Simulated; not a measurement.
# AlPO4 (P3_121):B_P, thermodynamic levels from a 72-atom cell

Charge states of B_P in AlPO4 (P3_121), set against the band edges. Model: a cell of 72 host atoms with 1 P taken out and 1 B put in.

Method: place-levels on PBEsol runs: charge-transition levels and formation energies with image-charge correction and potential alignment at the atomic sites.

## Step 1: Starting point

The cell holds 72 atoms: 12 Al, 11 P, 1 B and 48 O. Its edges and angles: a = 9.958 Å, b = 9.958 Å, c = 11.022 Å, α = 90.0°, β = 90.0°, γ = 120.0°. It derives from AlPO4 (space group P3_121). Nearest the centre at fractional (0.266, 0.266, 0.500): B6 at 0.00 Å, O10 at 1.54 Å, O8 at 1.54 Å, O13 at 1.54 Å, O18 at 1.54 Å, Al1 at 3.11 Å, Al2 at 3.11 Å, Al38 at 3.11 Å.

Coordinates:

```xyz
72
Lattice="9.9577 0.0000 0.0000 -4.9788 8.6236 0.0000 0.0000 0.0000 11.0222" Properties=species:S:1:pos:R:3 pbc="T T T"
Al    2.3260    0.0000    3.6741
Al   -1.1630    2.0144    7.3481
Al    1.3264    2.2975    0.0000
P     2.3267    0.0000    9.1851
P    -1.1634    2.0150    1.8370
B     1.3261    2.2968    5.5111
O     0.2493    1.7871    1.2808
O     0.8171    3.6341    4.9548
O    -1.0664    3.2024    8.6289
O     2.7387    2.5247    6.0673
O     3.3066    0.6777    2.3933
O     1.4230    1.1094    9.7414
O     1.3434    1.2550    4.3815
O     3.2202    0.5360    8.0555
O     2.9046    2.5208    0.7074
O    -1.1460    3.0568    2.9666
O     0.7308    3.7758   10.3148
O     0.4151    1.7910    6.6407
Al   -0.1634    4.3118    3.6741
Al   -3.6524    6.3262    7.3481
Al   -1.1630    6.6093    0.0000
P    -0.1627    4.3118    9.1851
P    -3.6528    6.3268    1.8370
P    -1.1634    6.6086    5.5111
O    -2.2402    6.0989    1.2808
O    -1.6723    7.9459    4.9548
O    -3.5558    7.5142    8.6289
O     0.2493    6.8365    6.0673
O     0.8171    4.9895    2.3933
O    -1.0664    5.4212    9.7414
O    -1.1460    5.5668    4.3815
O     0.7308    4.8478    8.0555
O     0.4151    6.8326    0.7074
O    -3.6354    7.3686    2.9666
O    -1.7586    8.0877   10.3148
O    -2.0743    6.1028    6.6407
Al    7.3048    0.0000    3.6741
Al    3.8159    2.0144    7.3481
Al    6.3053    2.2975    0.0000
P     7.3056    0.0000    9.1851
P     3.8155    2.0150    1.8370
P     6.3049    2.2968    5.5111
O     5.2281    1.7871    1.2808
O     5.7960    3.6341    4.9548
O     3.9124    3.2024    8.6289
O     7.7175    2.5247    6.0673
O     8.2854    0.6777    2.3933
O     6.4019    1.1094    9.7414
O     6.3223    1.2550    4.3815
O     8.1991    0.5360    8.0555
O     7.8834    2.5208    0.7074
O     3.8329    3.0568    2.9666
O     5.7097    3.7758   10.3148
O     5.3940    1.7910    6.6407
Al    4.8154    4.3118    3.6741
Al    1.3264    6.3262    7.3481
Al    3.8159    6.6093    0.0000
P     4.8161    4.3118    9.1851
P     1.3261    6.3268    1.8370
P     3.8155    6.6086    5.5111
O     2.7387    6.0989    1.2808
O     3.3066    7.9459    4.9548
O     1.4230    7.5142    8.6289
O     5.2281    6.8365    6.0673
O     5.7960    4.9895    2.3933
O     3.9124    5.4212    9.7414
O     3.8329    5.5668    4.3815
O     5.7097    4.8478    8.0555
O     5.3940    6.8326    0.7074
O     1.3434    7.3686    2.9666
O     3.2202    8.0877   10.3148
O     2.9046    6.1028    6.6407
```

The host's dielectric constants go in as inputs: (2.41, 2.41, 2.45) for the electrons alone, 4.71 with the ions, from a response run on this crystal (DFPT, PBEsol) at that run's own cell.

The cell's shortest repeat is 10.0 Å.

## Step 2: The runs of each charge state

Levels follow from differences of total energies between charge states, each relaxed by itself.

Each atom starts 0.05 Å or so off its site in a random direction: a symmetric start keeps its symmetry, and would miss off-centre moves and Jahn–Teller distortions. Forces are taken at one point at (¼, ¼, ¼). The cell holds 2 electrons more than the neutral one, with a uniform background that keeps it neutral on the whole.

The sampling was tested on the host first: at the k-points planned (1x1x1 shifted 0.25 0.25 0.25) its energy lies 0.000 eV an atom from the dense-mesh value, under the bound of 0.02 eV set for this test; that bounds the host's error, not the defect's.

One state's input; the others differ in charge, spin, start and seed, and in occupations where the table says so.

Contents of qm2.relax/input.yaml:

```yaml
crystal:
  lattice:
    - [4.9788425, 3.0e-08, 0.0]
    - [-2.48942127, 4.31180407, 0.0]
    - [0.0, 0.0, 11.02217119]
  atoms:
    - { symbol: Al, position: [0.46717172, 0.0, 0.33333333] }
    - { symbol: Al, position: [0.0, 0.46717172, 0.66666667] }
    - { symbol: Al, position: [0.53282828, 0.53282828, 0.0] }
    - { symbol: P, position: [0.46732054, 0.0, 0.83333333] }
    - { symbol: P, position: [0.0, 0.46732054, 0.16666667] }
    - { symbol: P, position: [0.53267946, 0.53267946, 0.5] }
    - { symbol: O, position: [0.25729462, 0.41445917, 0.11620082] }
    - { symbol: O, position: [0.58554083, 0.84283545, 0.44953416] }
    - { symbol: O, position: [0.15716455, 0.74270538, 0.78286749] }
    - { symbol: O, position: [0.84283545, 0.58554083, 0.55046584] }
    - { symbol: O, position: [0.74270538, 0.15716455, 0.21713251] }
    - { symbol: O, position: [0.41445917, 0.25729462, 0.88379918] }
    - { symbol: O, position: [0.41536402, 0.29106463, 0.3975139] }
    - { symbol: O, position: [0.70893537, 0.12429939, 0.73084723] }
    - { symbol: O, position: [0.87570061, 0.58463598, 0.06418056] }
    - { symbol: O, position: [0.12429939, 0.70893537, 0.26915277] }
    - { symbol: O, position: [0.58463598, 0.87570061, 0.93581944] }
    - { symbol: O, position: [0.29106463, 0.41536402, 0.6024861] }
  supercell: [2, 2, 1]
  defects: [{ substitution: { at: 5, symbol: B } }]
total_charge: -2
basis:
  ecutwfc: 420
  xc_grid: 2
hamiltonian:
  xc: pbesol
kpoints:
  mp_grid: { grid: [1, 1, 1], shift: [0.25, 0.25, 0.25] }
scf:
  occupations: { method: fixed }
  max_iter: 80
output:
  forces: true
  charged_corrections: { epsilon: [2.41, 2.41, 2.45], static_epsilon: 4.71 }
relax:
  f_tol: 0.02
  max_steps: 80
  random_displacement: { amplitude: 0.05, seed: 3817 }
checkpoint:
  write: "../qm2.relax.run"
  compress: false
  write_wavefunctions: true
  write_every: 100000
```

Started as:

```console
> dft run input.yaml --threads 4 --pin off --max-ram 7536MiB --backend cpu --events-out ev --progress --plain --runs-dir out
```

Defect states can disperse in a cell of this size, so the energy is taken again at a 2×2×2 shifted mesh, on the relaxed structure.

The run of this state that the levels use, under PBEsol:

Contents of qm2.point/input.yaml:

```yaml
crystal:
  checkpoint: "../qm2.relax.run"
  host: checkpoint
total_charge: -2
basis:
  ecutwfc: 420
  xc_grid: 2
hamiltonian:
  xc: pbesol
kpoints:
  mp_grid: { grid: [2, 2, 2], shift: [0.5, 0.5, 0.5] }
scf:
  occupations: { method: fermi_dirac, width: 0.01 }
  max_iter: 80
output:
  forces: true
  eigenvalues: true
  charged_corrections:
    epsilon: [2.41, 2.41, 2.45]
    static_epsilon: 4.71
    defect_position: [0.26634, 0.26634, 0.5]
  eigenstates: { localisation: true }
  populations: true
checkpoint:
  read: "../qm2.relax.run"
  write: "../qm2.point.run"
  compress: false
  write_wavefunctions: false
  write_every: 100000
```

Relaxations under PBEsol at one point at (¼, ¼, ¼); times on 4 threads of Arm Neoverse V2, shared host:

```tsv
charge	moment (μB)	occupations	outcome	steps	largest displacement against the far atoms (Å)	time
−2	0	fixed	converged	9	0.26	77 s
−1	1	fixed	converged	7	0.16	2.9 min
0	0	fixed	converged	8	0.11	2 min
0	2	fixed	converged	8	0.29	3.1 min
```

Single points under PBEsol at a 2×2×2 shifted mesh; times on 4 threads of Arm Neoverse V2, shared host:

```tsv
charge	moment (μB)	occupations	outcome	time
−2	0	fermi-dirac	converged	57 s
−1	1	fermi-dirac	converged	2.9 min
0	0	fermi-dirac	converged	3 min
0	2	fermi-dirac	converged	2.5 min
```

Distances (Å) from B6 to the nearest atoms after relaxation with PBEsol:

```tsv
charge	moment (μB)	1.	2.	3.	4.	5.	6.
−2	0	O 1.48	O 1.48	O 1.48	O 1.48	Al 2.88	Al 2.89
−1	1	O 1.46	O 1.46	O 1.47	O 1.47	Al 2.95	Al 2.95
0	0	O 1.45	O 1.45	O 1.45	O 1.45	Al 3.02	Al 3.02
0	2	O 1.43	O 1.43	O 1.44	O 1.44	Al 3.03	Al 3.03
```

## Step 3: place-levels, PBEsol

A charged cell interacts with its images and the background, and its potential has another zero than the host's. place-levels removes the first by a point-charge model, screened by the static dielectric constant since the ions have relaxed around the charge, and the second by comparing potentials at atoms far from the defect.

The host is a run of the defect-free crystal in the same cutoffs, grids and k-points, so that basis and sampling errors cancel in part in the differences. The host is run in a cell of 18 atoms on a matching mesh. Its band edges are searched through the zone by a band path, so the gap is smaller than, or equal to, that on the mesh. Chemical potentials are energies per atom of P (black phosphorus) and B (alpha-rhombohedral (B12)), run with the same functional and cutoff.

Contents of levels.point.yaml:

```yaml
host:
  run: host.point.run
states: [qm2.point.run, qm1_M1.point.run, q0.point.run, q0_M2.point.run]
geometry_from:
  qm2.point.run: qm2.relax.run
  qm1_M1.point.run: qm1_M1.relax.run
  q0.point.run: q0.relax.run
  q0_M2.point.run: q0_M2.relax.run
  host.point.run: host.relax.run
chemical_potentials:
  P:
    energy: -740.035931
    dataset: <sha256 of the dataset>
  B:
    energy: -152.668189
    dataset: "<sha256 of the dataset>"
epsilon: [2.41, 2.41, 2.45]
static_epsilon: 4.71
vertical:
  - { from: qm2.point.run, to: qm2.point_neutral.run }
  - { from: qm1_M1.point.run, to: qm1_M1.point_neutral.run }
```

Started as:

```console
> dft place-levels levels.point.yaml -- --threads 4 --pin off --max-ram 7536MiB
```

Numbers of over 12 decimals in the logs are rounded to 6 here.

What it wrote:

```text
[... repeated set-up lines and file paths are left out, and long positions are rounded to six places ...]
(0/-1) 1.379 eV above the valence edge, 4.284 eV under the conduction edge
(-1/-2) 3.110 eV above the valence edge, 2.554 eV under the conduction edge
formation energy of charge 0: +5.273 eV with the Fermi level at the valence edge
formation energy of charge -1: +6.652 eV with the Fermi level at the valence edge
formation energy of charge -2: +9.762 eV with the Fermi level at the valence edge
vertical -2 to 0: no energy, since no alignment is typed
  the change from vertical[0].from (qm2.point.run) to vertical[0].to (qm2.point_neutral.run): by its potential at epsilon [2.41, 2.41, 2.45] it stands at 0.262 0.260 0.500, with an rms radius of about 3.1 Å (1.6 1.6 2.1 Å across the planes of the cell's [...]
vertical -1 to 0: no energy, since no alignment is typed
  the change from vertical[1].from (qm1_M1.point.run) to vertical[1].to (qm1_M1.point_neutral.run): by its spins about the atoms it stands at 0.251 0.251 0.500, with an rms radius of about 2.0 Å (1.1 1.1 1.2 Å across the planes of the cell's vectors); [...]
  edges by pbesol, gap 5.664 eV; the host is sampled to repeats of 19.92 Å
  the defect's cells are sampled to repeats of 19.92 Å, like sampling
  charge 0: +0.000 eV for its dipole among its images, +0.000 omitted
  charge -1: -41569.7564 eV with its correction of +0.516 eV, at epsilon 4.71, aligned at sites: -0.0751 eV, mean over 31 atomic sites at or beyond 4.98 Å from the defect at [0.2663, 0.2663, 0.5000], with +0.000221 for the charge's moments and without [...]
  charge -2: -41564.6287 eV with its correction of +1.804 eV, at epsilon 4.71, aligned at sites: -0.0203 eV, mean over 31 atomic sites at or beyond 4.98 Å from the defect at [0.2663, 0.2663, 0.5000], with +0.004123 for the charge's moments and without [...]
  charge 0: states[2] (q0.point.run) stands 0.459 eV higher, with a moment of 0.00 μB against 2.00
  states[2] (q0.point.run): levels filled in part (TS 0.023 eV): its energy is of no whole electron's
  of states[3] (q0_M2.point.run): its displacements don't fall off away from the defect: farther atoms stand 0.051 Å off the host's places. [...]
  of states[1] (qm1_M1.point.run): its alignment with the host at atomic sites is doubtful: the mean over the far sites moves by -0.0704 eV from their farther parts to their nearer, more than 0.05 eV. [...]
  of states[0] (qm2.point.run): it parts from the run at its places by a charge that spreads by about 2.1 Å along one vector (1.9 Å or more is wide), by its potential at epsilon [2.41, 2.41, 2.45], taken for that of held ions (one typed too small widens it), [...]
  of states[2] (q0.point.run): its displacements don't fall off away from the defect: farther atoms stand 0.043 Å off the host's places. [...]
  of vertical[0].from (qm2.point.run): its displacements don't fall off away from the defect: farther atoms stand 0.082 Å off the host's places. [...]
  vertical[0].to (qm2.point_neutral.run): levels filled in part (TS 0.020 eV): its energy is of no whole electron's
  of vertical[0].to (qm2.point_neutral.run): its displacements don't fall off away from the defect: farther atoms stand 0.082 Å off the host's places. [...]
  of vertical[1].from (qm1_M1.point.run): its displacements don't fall off away from the defect: farther atoms stand 0.065 Å off the host's places. [...]
  vertical[1].to (qm1_M1.point_neutral.run): levels filled in part (TS 0.020 eV): its energy is of no whole electron's
  of vertical[1].to (qm1_M1.point_neutral.run): its displacements don't fall off away from the defect: farther atoms stand 0.065 Å off the host's places. [...]
```

Wall time 0.34 s (4 threads of Arm Neoverse V2, shared host).

Levels between the charges placed, in eV above the valence top:

```tsv
	gap (eV)	(0/−1)	(−1/−2)
PBEsol	5.66	1.38	3.11
```

Corrections by state:

```tsv
charge	moment (μB)	image terms and alignment (eV)	band filling (eV)	ε used	over the lowest of its charge, as the program ranks them, band filling apart (eV)
0	2.0	0.000	-	-	0.000
−1	1.0	0.516	-	4.71	0.000
−2	0.0	1.804	-	4.71	0.000
0	0.0	0.000	-	-	0.459
```

The charged structures listed were also run neutral, and place-levels reads from each pair, by the potential or the spins, how wide the charge is by which they differ; that can be the carrier of either run.

```tsv
charge	rms radius (Å)	spread where it is widest against the cell (Å)	wide from (Å)	reading
−1	2.0	1.12	1.49	narrow
−2	3.1	2.14	1.91	wide
```

The neutral runs of these pairs need not share the spin of the lowest neutral state, and very wide values only mean spread over the cell.

From the program's caveats on the states, each cut to its opening words:

- charge 0 (2 μB): its displacements don't fall off away from the defect: farther atoms stand 0.051 Å off the host's places
- charge −1 (1 μB): its alignment with the host at atomic sites is doubtful: the mean over the far sites moves by -0.0704 eV from their farther parts to their nearer, more than [...]
- charge −1 (1 μB): its displacements don't fall off away from the defect: farther atoms stand 0.065 Å off the host's places
- charge −2: it parts from the run at its places by a charge that spreads by about 2.1 Å along one vector (1.9 Å or more is wide), by its potential at epsilon [2.41, 2.41, [...]
- charge −2: its alignment with the host at atomic sites is doubtful: the mean over the far sites moves by -0.1347 eV from their farther parts to their nearer, more than [...]
- charge −2: its displacements don't fall off away from the defect: farther atoms stand 0.082 Å off the host's places
- charge 0: its displacements don't fall off away from the defect: farther atoms stand 0.043 Å off the host's places

Chemical potentials of the elements' reference phases, run alike. Formation energy by charge state (elemental references; gap 5.66 eV):

```tsv
charge	at valence top (eV)	at conduction bottom (eV)	correction included (eV)
0	5.27	5.27	0.00
−1	6.65	0.99	0.52
−2	9.76	-1.57	1.80
```

```
Fermi level (eV)  lowest formation energy (eV)
            0.00                          5.27
            0.51                          5.27
            1.03                          5.27
            1.54                          5.11
            2.06                          4.59
            2.57                          4.08
            3.09                          3.56
            3.61                          2.55
            4.12                          1.52
            4.63                          0.49
            5.15                         -0.54
            5.66                         -1.57
```

## Step 4: The same at the relaxations' own k-points

The relaxations' own energies give the levels at their sampling, for comparison.

Contents of levels.relax_mesh.yaml:

```yaml
host:
  run: host.relax.run
states: [qm2.relax.run, qm1_M1.relax.run, q0.relax.run, q0_M2.relax.run]
chemical_potentials:
  P:
    energy: -740.035931
    dataset: <sha256 of the dataset>
  B:
    energy: -152.668189
    dataset: "<sha256 of the dataset>"
```

Started as:

```console
> dft place-levels levels.relax_mesh.yaml -- --threads 4 --pin off --max-ram 7536MiB
```

What it wrote:

```text
(0/-1) 1.379 eV above the valence edge, 4.285 eV under the conduction edge
(-1/-2) 3.109 eV above the valence edge, 2.555 eV under the conduction edge
formation energy of charge 0: +5.275 eV with the Fermi level at the valence edge
formation energy of charge -1: +6.655 eV with the Fermi level at the valence edge
formation energy of charge -2: +9.763 eV with the Fermi level at the valence edge
  edges by pbesol, gap 5.664 eV; the host is sampled to repeats of 14.85 Å
[... the lines on each state left out ...]
```

The job ended after 0.12 s (4 threads).

Levels between neighbouring charges, in eV above the valence top:

```tsv
	gap (eV)	(0/−1)	(−1/−2)
one point at (¼, ¼, ¼)	5.66	1.38	3.11
a 2×2×2 shifted mesh	5.66	1.38	3.11
```

Going from one point at (¼, ¼, ¼) to a 2×2×2 shifted mesh moves the levels that carry no band-filling term by up to 0.00 eV and formation energies against the elements by up to 0.00 eV.

## Step 5: A changed set-up

A choice is tested by changing it alone.

levels.try0.yaml is levels.point.yaml with these lines changed:

```diff
-epsilon: [2.41, 2.41, 2.45]
-static_epsilon: 4.71
+epsilon: 3.22
+static_epsilon: 6.26
```

Started as:

```console
> dft place-levels levels.try0.yaml -- --threads 4 --pin off --max-ram 7536MiB
```

What it wrote:

```text
(0/-1) 1.310 eV above the valence edge, 4.353 eV under the conduction edge
(-1/-2) 2.903 eV above the valence edge, 2.761 eV under the conduction edge
formation energy of charge 0: +5.273 eV with the Fermi level at the valence edge
formation energy of charge -1: +6.583 eV with the Fermi level at the valence edge
formation energy of charge -2: +9.486 eV with the Fermi level at the valence edge
vertical -2 to 0: no energy, since no alignment is typed
vertical -1 to 0: no energy, since no alignment is typed
  edges by pbesol, gap 5.664 eV; the host is sampled to repeats of 19.92 Å
[... the lines on each state left out ...]
```

Wall time 0.35 s (4 threads of Arm Neoverse V2, shared host).

The change: dielectric constants a third too high.

Levels in eV above the valence top; the changed ones are not the defect's:

```tsv
	gap (eV)	(0/−1)	(−1/−2)
changed	5.66	1.31	2.90
as set up	5.66	1.38	3.11
```

The largest shift is 0.21 eV.

## Step 6: Results

```json
{"gap of the host": "5.66 eV (PBEsol)", "level (0/minus 1)": "1.38 eV above the valence top", "level (minus 1/minus 2)": "3.11 eV above the valence top", "lowest of the charges placed, just above the valence top (0.02 eV)": "0", "lowest of the charges placed, just below the conduction bottom (0.02 eV)": "−2", "lowest formation energy at mid-gap of the charges run, elemental references": "3.82 eV"}
```

In words: Of the charges placed (−2, −1 and 0), the lowest changes at 1.38 eV (0/−1) and 3.11 eV (−1/−2) above the valence top, in a gap of 5.66 eV. Charges above 0 and below −2 were not placed, so these runs say nothing of levels that involve them. States placed: 0 at 2 μB and 0 μB; −1 at 1 μB; −2 at 0 μB. Other spin states or structures, where not listed, weren't placed. Corrections reach 1.8 eV, so the cell is small for these charges and their levels are rough. B is taken at its element; compounds, which aren't counted here, bound the chemical potentials and would shift these formation energies. Going from one point at (¼, ¼, ¼) to a 2×2×2 shifted mesh moves the levels that carry no band-filling term by up to 0.00 eV and formation energies against the elements by up to 0.00 eV. The program doubts the alignment of potentials for at least one state, a sign that the cell is small. Keep in mind: PBEsol makes the gap too small and tends to spread out bound carriers; where a gas molecule sets a chemical potential or the host's formation energy, its binding is uncorrected.

[Logs are printed without paths, hosts, clocks, repeated set-up lines and the standing remarks that a program may print on its own settings, such as how far it seeks lower states.]

[Hosts, paths, dates, database ids (printed as entryN), source tags and the programs' standing remarks are cut or masked in the printed files.]

[Where a table of states has a column of steps, it counts the stored structures, which are thinned; the runs took as many ionic steps or more.]

[A defect's name tells the site on which it was built; relaxed atoms can leave that site.]

[For some hosts the program warned that the k-mesh of the response run may be too coarse for force constants and the static dielectric constant; such warnings are not shown here.]
